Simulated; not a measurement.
# Quasiparticle gap of Ga2O3 (R-3c), part 2 of 3

Wanted: the gap of Ga2O3 (R-3c) with a many-body correction, and the time that it takes.

HSE06, then G0W0 on it, plane waves, PAW. Known limits of the many-body steps: finite bands, screening cutoff and k mesh; no spin-orbit coupling in G0W0; d shells not analysed.

So far. Step 2 (HSE06 levels on the mesh and at listed points): Over mesh and listed points the gap is 4.548 eV, from k = (0.000, 0.167, -0.167) to k = Γ. The least direct gap found is 4.796 eV, at k = Γ. On the 4×4×4 mesh alone the same run gives 4.599 eV, so that mesh misses an edge of HSE06: 4.599 − 4.548 = +0.051 eV.

In doubt: masses and optical values from hybrid runs of this build are listed as unsure, which bears on the screening that GW takes from such a start.

## 3. G0W0 on the 4×4×4 mesh

G0W0 replaces the xc potential by a self-energy built once from the orbitals of the start. Levels are corrected in the window of bands that the input names, at points of the mesh.

This step: G0W0 on HSE06, plane waves, PAW.

input.yaml

```yaml
crystal:
  lattice:
    - [2.4986991939, 1.4426246522, 4.4835497685]
    - [-2.4986991939, 1.4426246522, 4.4835497685]
    - [0.0, -2.8852493044, 4.4835497685]
  atoms:
    - { symbol: Ga, position: [0.85558558, 0.85558558, 0.85558558] }
    - { symbol: Ga, position: [0.64441442, 0.64441442, 0.64441442] }
    - { symbol: Ga, position: [0.14441442, 0.14441442, 0.14441442] }
    - { symbol: Ga, position: [0.35558558, 0.35558558, 0.35558558] }
    - { symbol: O, position: [0.75, 0.44683282, 0.05316718] }
    - { symbol: O, position: [0.44683282, 0.05316718, 0.75] }
    - { symbol: O, position: [0.05316718, 0.75, 0.44683282] }
    - { symbol: O, position: [0.25, 0.55316718, 0.94683282] }
    - { symbol: O, position: [0.94683282, 0.25, 0.55316718] }
    - { symbol: O, position: [0.55316718, 0.94683282, 0.25] }
kpoints:
  mp_grid: { grid: [4, 4, 4] }
hamiltonian:
  xc: hse06
  pseudopotentials: { kind: paw, source: dft }
scf:
  occupations: { method: fixed }
gw:
  n_empty_bands: 576
  ecut_chi: 190.0
  qp_bands: [v3, c3]
  qp_kpoints: band_edges
  screening: { model: contour_deformation }
```

Launch:

```console
dft run input.yaml --threads 3 --pin off --max-ram 92160MiB --backend cuda --events-out ev --progress --plain --runs-dir out --devices 1 --max-vram 13GiB  # rebuilt from the run's record
```

Numbers of over 12 decimals in the logs are rounded to 6 here.

What it wrote:

```text
GPUs: using 1 of 1 available (devices: 1).
[...]
GPU FFT provider: cuFFT
GPU libraries: cuBLAS 13.8.2, cuFFT 12.4.0, cuSOLVER 12.3.4
Crystal: 10 atoms, lattice volume = 96.971 Å³
Basis set: ecut = 1020 eV, 7163 PW (Γ)
Bands: 72, of which v1, the nominal top of the filled ones, is band 60 counted from 1 (59 counted from 0)
Symmetry: 12 space group operations
[...]
k-points: 13 of 64
[...]
GPU buffer pool allocated for 262144 grid points (all kernels)
[...]
SCF iter   1: F=—  HF=-37065.947430 eV  |F-HF|=—  |Δ(HF+E_count)|=         —  Δρ=1.53e-1  dr2=9.13e0  ethr=1.00e-1  ⟨swp⟩=4.4  Hψ=2579  notcnv=0
[...]
SCF iter   5: F=-37063.672900 eV  HF=-37063.673404 eV  |F-HF|=5.04e-4  |Δ(HF+E_count)|=   1.95e-2  Δρ=1.04e-3  dr2=8.08e-4  ethr=7.07e-7  ⟨swp⟩=4.0  Hψ=4873  notcnv=0
SCF 1 stopped early in 5 iterations: F = -37063.672900 eV  dr2 = 8.08e-4
[...]
GPU FFT provider: cuFFT
GPU libraries: cuBLAS 13.8.2, cuFFT 12.4.0, cuSOLVER 12.3.4
[...]
GPU buffer pool allocated for 262144 grid points (all kernels)
[...]
Frozen-core exchange: fock
SCF iter   1: F=—  HF=-37065.172806 eV  |F-HF|=—  |Δ(HF+E_count)|=         —  Δρ=2.30e-2  dr2=2.01e-1  ethr=6.73e-6  ⟨swp⟩=6.8  Hψ=4549  notcnv=0
[...]
SCF iter   6: F=-37065.164027 eV  HF=-37065.164028 eV  |F-HF|=9.53e-7  |Δ(HF+E_count)|=   3.35e-5  Δρ=7.95e-5  dr2=5.44e-6  ethr=2.30e-8  ⟨swp⟩=3.0  Hψ=2593  notcnv=0
SCF 2 stopped early in 6 iterations: F = -37065.164027 eV  dr2 = 5.44e-6
hybrid outer 1: dexx = +5.556e-2 eV, tail = 7.02e-5 eV
GPU FFT provider: cuFFT
GPU libraries: cuBLAS 13.8.2, cuFFT 12.4.0, cuSOLVER 12.3.4
GPU buffer pool allocated for 262144 grid points (all kernels)
[...]
Frozen-core exchange: fock
SCF iter   1: F=—  HF=-37065.162872 eV  |F-HF|=—  |Δ(HF+E_count)|=         —  Δρ=1.66e-4  dr2=8.99e-6  ethr=2.92e-7  ⟨swp⟩=3.2  Hψ=2128  notcnv=0
[...]
SCF iter   4: F=-37065.162872 eV  HF=-37065.162872 eV  |F-HF|=7.03e-9  |Δ(HF+E_count)|=   5.24e-8  Δρ=5.29e-6  dr2=1.16e-8  ethr=9.24e-11  ⟨swp⟩=3.0  Hψ=2225  notcnv=0
SCF 3 converged in 4 iterations: F = -37065.162872 eV  dr2 = 1.16e-8
[...]
NSCF: frozen V_eff on 13 k-points
Exchange-term sweep: 0 of 13 (spin, k) points
Exchange-term sweep: 1 of 13 (spin, k) points
Exchange-term sweep: 2 of 13 (spin, k) points
Exchange-term sweep: 3 of 13 (spin, k) points
Exchange-term sweep: 4 of 13 (spin, k) points
Exchange-term sweep: 5 of 13 (spin, k) points
Exchange-term sweep: 6 of 13 (spin, k) points
Exchange-term sweep: 7 of 13 (spin, k) points
Exchange-term sweep: 8 of 13 (spin, k) points
Exchange-term sweep: 9 of 13 (spin, k) points
Exchange-term sweep: 10 of 13 (spin, k) points
Exchange-term sweep: 11 of 13 (spin, k) points
Exchange-term sweep: 12 of 13 (spin, k) points
Exchange-term sweep: 13 of 13 (spin, k) points
G₀W₀ screening: q 1/13
[... further progress lines ...]
[...]
Free energy (F): -37065.162872 eV
Frozen-core exchange: fock
[...]
Internal energy: -37065.162872 eV  (E = F + TS)
E sigma→0 (E₀):  -37065.162872 eV
Fermi energy:    9.186583 eV
[...]
--- Band table (eV; the first three rows and the last of 13) ---
  k-point 0: bands = [... 56 lower, 8.9119, 8.9560, 8.9907, 8.9907, 13.8095, 17.9586, 17.9609, 20.3060, ... 1 higher]
  k-point 1: bands = [... 56 lower, 8.5769, 8.6970, 9.0351, 9.1866, 15.3910, 17.7514, 18.5832, 19.5098, ... 1 higher]
  k-point 2: bands = [... 56 lower, 8.1907, 8.1907, 9.0667, 9.0667, 17.6120, 17.6120, 17.9578, 17.9578, ... 1 higher]
  k-point 12: bands = [... 56 lower, 8.9329, 8.9329, 8.9329, 8.9329, 16.9953, 16.9953, 19.1869, 19.1869, ... 1 higher]
  guard bands above this table: 7 of the run's 72 bands. The solve was not asked for them (output.publish_guard_bands: true or output.eigenvalues: true publishes all)
--- G₀W₀: contour deformation, 6 samples at zero and on the imaginary axis and 2 off it, 64 q-points, 576 empty bands' worth ---
  eigenvalues of the whole cell's RPA ε∞ on this k-mesh (on a slab, of 1 + 4πα/V) = 3.3437, 3.4393, 3.4393; static W/v taken at q = 0 is 0.293365
  bands read: the sum over 636 bands ends inside a degenerate multiplet in 1 slot, whose members it reads at an even weight; the widest, k=0: bands 636 to 637 (counted from 1) at 1/2 each
  gw.qp_kpoints: band_edges: 13 of 13 stored k-points solved, in 1 pass; an edge of the gap read off the rows below is read off those points alone
    ik  band        ε_KS         Σx   Σc(E_QP)       V_xc       Z   E_QP_lin       E_QP  E_QP is
     0    58      8.9560   -26.6114     3.8176   -22.5025  0.8029     8.6641     8.6647  root
     0    59      8.9907   -26.9781     3.9439   -22.7324  0.8020     8.6881     8.6888  root
     0    60      8.9907   -26.9781     3.9439   -22.7324  0.8020     8.6881     8.6888  root
     0    61     13.8095   -12.6751    -3.7518   -17.0401  0.8553    14.4241    14.4226  root
     0    62     17.9586   -12.2363    -4.4815   -17.5068  0.8434    18.7508    18.7475  root
     0    63     17.9609    -9.1829    -4.3735   -14.1158  0.8551    18.5220    18.5204  root
     1    58      8.6970   -26.7496     3.9047   -22.5250  0.8023     8.3763     8.3771  root
     1    59      9.0351   -27.1758     3.9963   -22.8750  0.8017     8.7299     8.7306  root
     1    60      9.1866   -27.5070     4.0098   -23.2039  0.8021     8.8927     8.8933  root
     1    61     15.3910   -13.6037    -3.7483   -18.0490  0.8454    16.0901    16.0880  root
     1    62     17.7514   -11.9733    -4.4186   -17.1496  0.8459    18.5121    18.5091  root
     1    63     18.5832   -11.2199    -4.5047   -16.4399  0.8424    19.3015    19.2985  root
     2    58      8.1907   -26.4134     4.0772   -21.9742  0.7991     7.8277     7.8288  root
     2    59      9.0667   -27.4974     4.0240   -23.1691  0.8021     8.7618     8.7625  root
     2    60      9.0667   -27.4974     4.0240   -23.1691  0.8021     8.7618     8.7625  root
     2    61     17.6120   -12.5885    -4.3250   -17.6659  0.8420    18.3674    18.3644  root
     2    62     17.6120   -12.5885    -4.3250   -17.6659  0.8420    18.3674    18.3644  root
     2    63     17.9578   -11.8161    -4.3752   -16.9051  0.8430    18.6744    18.6716  root
     3    58      8.6539   -27.4733     4.0019   -23.1358  0.8027     8.3174     8.3182  root
     3    59      8.9417   -26.9842     3.9914   -22.6812  0.8014     8.6294     8.6301  root
     3    60      9.0161   -27.7088     3.9088   -23.5003  0.8041     8.7157     8.7164  root
     3    61     15.7177   -13.7261    -3.7835   -18.2232  0.8436    16.4336    16.4314  root
     3    62     17.8515   -11.8722    -4.4451   -17.0688  0.8461    18.6060    18.6030  root
     3    63     18.6752   -11.3189    -4.5126   -16.5524  0.8410    19.3991    19.3960  root
     4    58      8.7218   -27.5388     4.0146   -23.1982  0.8026     8.3951     8.3959  root
     4    59      8.7987   -27.1932     4.0189   -22.8477  0.8018     8.4713     8.4721  root
     4    60      8.9360   -27.4875     3.9749   -23.1957  0.8029     8.6183     8.6190  root
     4    61     17.2835   -13.1734    -4.1866   -18.1140  0.8397    18.0405    18.0375  root
     4    62     17.8881   -12.0004    -4.4348   -17.1765  0.8446    18.6325    18.6295  root
     4    63     18.3592   -11.8620    -4.5347   -17.1469  0.8425    19.1125    19.1093  root
     5    58      8.9010   -27.5429     4.0631   -23.1637  0.8017     8.5840     8.5848  root
     5    59      8.9430   -27.4874     3.9505   -23.2305  0.8031     8.6360     8.6366  root
     5    60      9.1654   -27.5832     3.9817   -23.3033  0.8027     8.8666     8.8672  root
     5    61     16.9099   -13.3713    -4.0900   -18.2106  0.8400    17.6621    17.6592  root
     5    62     17.5071   -11.5813    -4.3833   -16.6779  0.8490    18.2230    18.2204  root
     5    63     18.3062   -11.9977    -4.4682   -17.2048  0.8413    19.0482    19.0451  root
     6    58      8.5508   -27.7790     3.8588   -23.5815  0.8059     8.2113     8.2121  root
     6    59      8.9854   -27.8675     3.9504   -23.6132  0.8039     8.6808     8.6815  root
     6    60      9.0779   -27.6343     4.0100   -23.3169  0.8026     8.7698     8.7705  root
     6    61     17.7836   -13.1273    -4.3741   -18.2769  0.8390    18.5624    18.5591  root
[...]
11    58      8.5965   -27.2793     4.0547   -22.8838  0.8015     8.2548     8.2557  root
    11    59      8.8563   -27.5808     3.9970   -23.2605  0.8030     8.5323     8.5330  root
    11    60      8.8563   -27.5808     3.9970   -23.2605  0.8030     8.5323     8.5330  root
    11    61     17.9835   -12.6477    -4.4217   -17.8408  0.8402    18.7583    18.7549  root
    11    62     17.9835   -12.6477    -4.4217   -17.8408  0.8402    18.7583    18.7549  root
    11    63     18.5943   -12.4592    -4.5207   -17.7475  0.8369    19.3654    19.3619  root
    12    58      8.9329   -27.4859     3.9565   -23.2163  0.8030     8.6191     8.6198  root
    12    59      8.9329   -27.4859     3.9565   -23.2163  0.8030     8.6191     8.6198  root
    12    60      8.9329   -27.4859     3.9565   -23.2163  0.8030     8.6191     8.6198  root
    12    61     16.9953   -12.8097    -4.1109   -17.6452  0.8420    17.7225    17.7198  root
    12    62     16.9953   -12.8097    -4.1109   -17.6452  0.8420    17.7225    17.7198  root
    12    63     19.1869   -10.4377    -4.7218   -15.8262  0.8475    19.8562    19.8536  root
```

It took 3.9 min on 1 × NVIDIA H100 80GB HBM3 (shared by 6 runs) with 3 threads of AMD EPYC 7R13 (Zen 3), shared host; peak memory 4.1 GiB; 6.6 min of CPU time.

Numbers from this step:

```yaml
bands_summed: 636
rpa_eps_infinity_on_this_mesh_eigenvalues: 3.344, 3.439, 3.439
plane_waves_in_the_screening_matrix: 563
q_points_in_the_mesh: 64
g0w0_gap_over_the_corrected_points: 5.529 eV
k_of_the_valence_top: 0, 0, 0.25
k_of_the_conduction_bottom: 0, 0, 0
starting_gap_on_the_mesh: 4.623 eV
z_at_the_valence_top: 0.8021
z_at_the_conduction_bottom: 0.8553
least_direct_g0w0_gap_over_the_corrected_points: 5.734 eV
```

Over all 13 irreducible mesh points the G0W0 gap is 5.529 eV, from k = (0.000, 0.000, 0.250) to k = Γ. The HSE06 gap of this run on the mesh is 4.623 eV. The two states that bound the G0W0 gap lie that far apart at the start, so the correction of the gap is 5.529 − 4.623 = +0.906 eV. The start of this run differs from the step before in files (soft_2 PAW and hard PAW) and plane-wave cutoff (420 eV and 1020 eV).

Labels follow the order of the start: v1 is the top filled band, c1 the lowest empty one; levels that stay degenerate share a row, the window can cut a multiplet, doubted levels are not marked in this list, bands outside the window were not corrected, and the list may be a part of the corrected levels. Levels before and after the correction, in eV, zero at the valence-band top of each column:

|  | conduction bottom | valence top |
| --- | --- | --- |
| HSE06 | 4.62 | 0.00 |
| G0W0 | 5.53 | 0.00 |

|  | level | occupation | energy (eV) |
| --- | --- | --- | --- |
| HSE06 | Γ v3 | 2 | -0.231 |
| HSE06 | Γ v2-v1 | 2 | -0.196 |
| HSE06 | Γ c1 | 0 | 4.623 |
| HSE06 | Γ c2 | 0 | 8.772 |
| HSE06 | Γ c3 | 0 | 8.774 |
| HSE06 | (0 0 0.25) v3 | 2 | -0.490 |
| HSE06 | (0 0 0.25) v2 | 2 | -0.151 |
| HSE06 | (0 0 0.25) v1 | 2 | 0.000 |
| HSE06 | (0 0 0.25) c1 | 0 | 6.204 |
| HSE06 | (0 0 0.25) c2 | 0 | 8.565 |
| HSE06 | (0 0 0.25) c3 | 0 | 9.397 |
| G0W0 | Γ v3 | 2 | -0.229 |
| G0W0 | Γ v2-v1 | 2 | -0.205 |
| G0W0 | Γ c1 | 0 | 5.529 |
| G0W0 | Γ c2 | 0 | 9.854 |
| G0W0 | Γ c3 | 0 | 9.627 |
| G0W0 | (0 0 0.25) v3 | 2 | -0.516 |
| G0W0 | (0 0 0.25) v2 | 2 | -0.163 |
| G0W0 | (0 0 0.25) v1 | 2 | 0.000 |
| G0W0 | (0 0 0.25) c1 | 0 | 7.195 |
| G0W0 | (0 0 0.25) c2 | 0 | 9.616 |
| G0W0 | (0 0 0.25) c3 | 0 | 10.405 |

The parts of the quasiparticle energy for the two states that bound the G0W0 gap, in eV on the run's own scale (QP = start + Σx + Σc − Vxc, with Σc at the quasiparticle energy):

| edge | k | band | start | Σx | Σc | Vxc | Z | QP |
| --- | --- | --- | --- | --- | --- | --- | --- | --- |
| valence top | (0.000, 0.000, 0.250) | 60 | 9.187 | −27.507 | 4.010 | −23.204 | 0.802 | 8.893 |
| conduction bottom | Γ | 61 | 13.809 | −12.675 | −3.752 | −17.040 | 0.855 | 14.423 |

For a hybrid start, Vxc holds its share of exact exchange.

(Continued in part 3 of 3.)

[Paths, hosts, dates, memory and timing lines, banners, echoed tables and standing remarks are left out of the program output.]

[Logs are printed without paths, hosts, clocks, repeated set-up lines and the standing remarks that a program may print on its own settings, such as how far it seeks lower states.]

[Runs of the session that timed out or met a known fault of the program may be left out.]

[Cells called generated may have been cut or substituted from an entry of the Crystallography Open Database or the Materials Project.]

[Hosts, paths, dates, database ids (printed as entryN), source tags and the programs' standing remarks are cut or masked in the printed files.]

[Where an RPA ε∞ is given, it is that of the G0W0 mesh and is not shown converged in it. Names of k-points follow the symmetry that the program found, which can be lower than the space group named. Band edges on a path are those of the sampled points; other points can move an edge, and change direct to indirect where valleys lie close.]

[Hybrid gaps are those of their k-mesh and are not shown converged in it.]
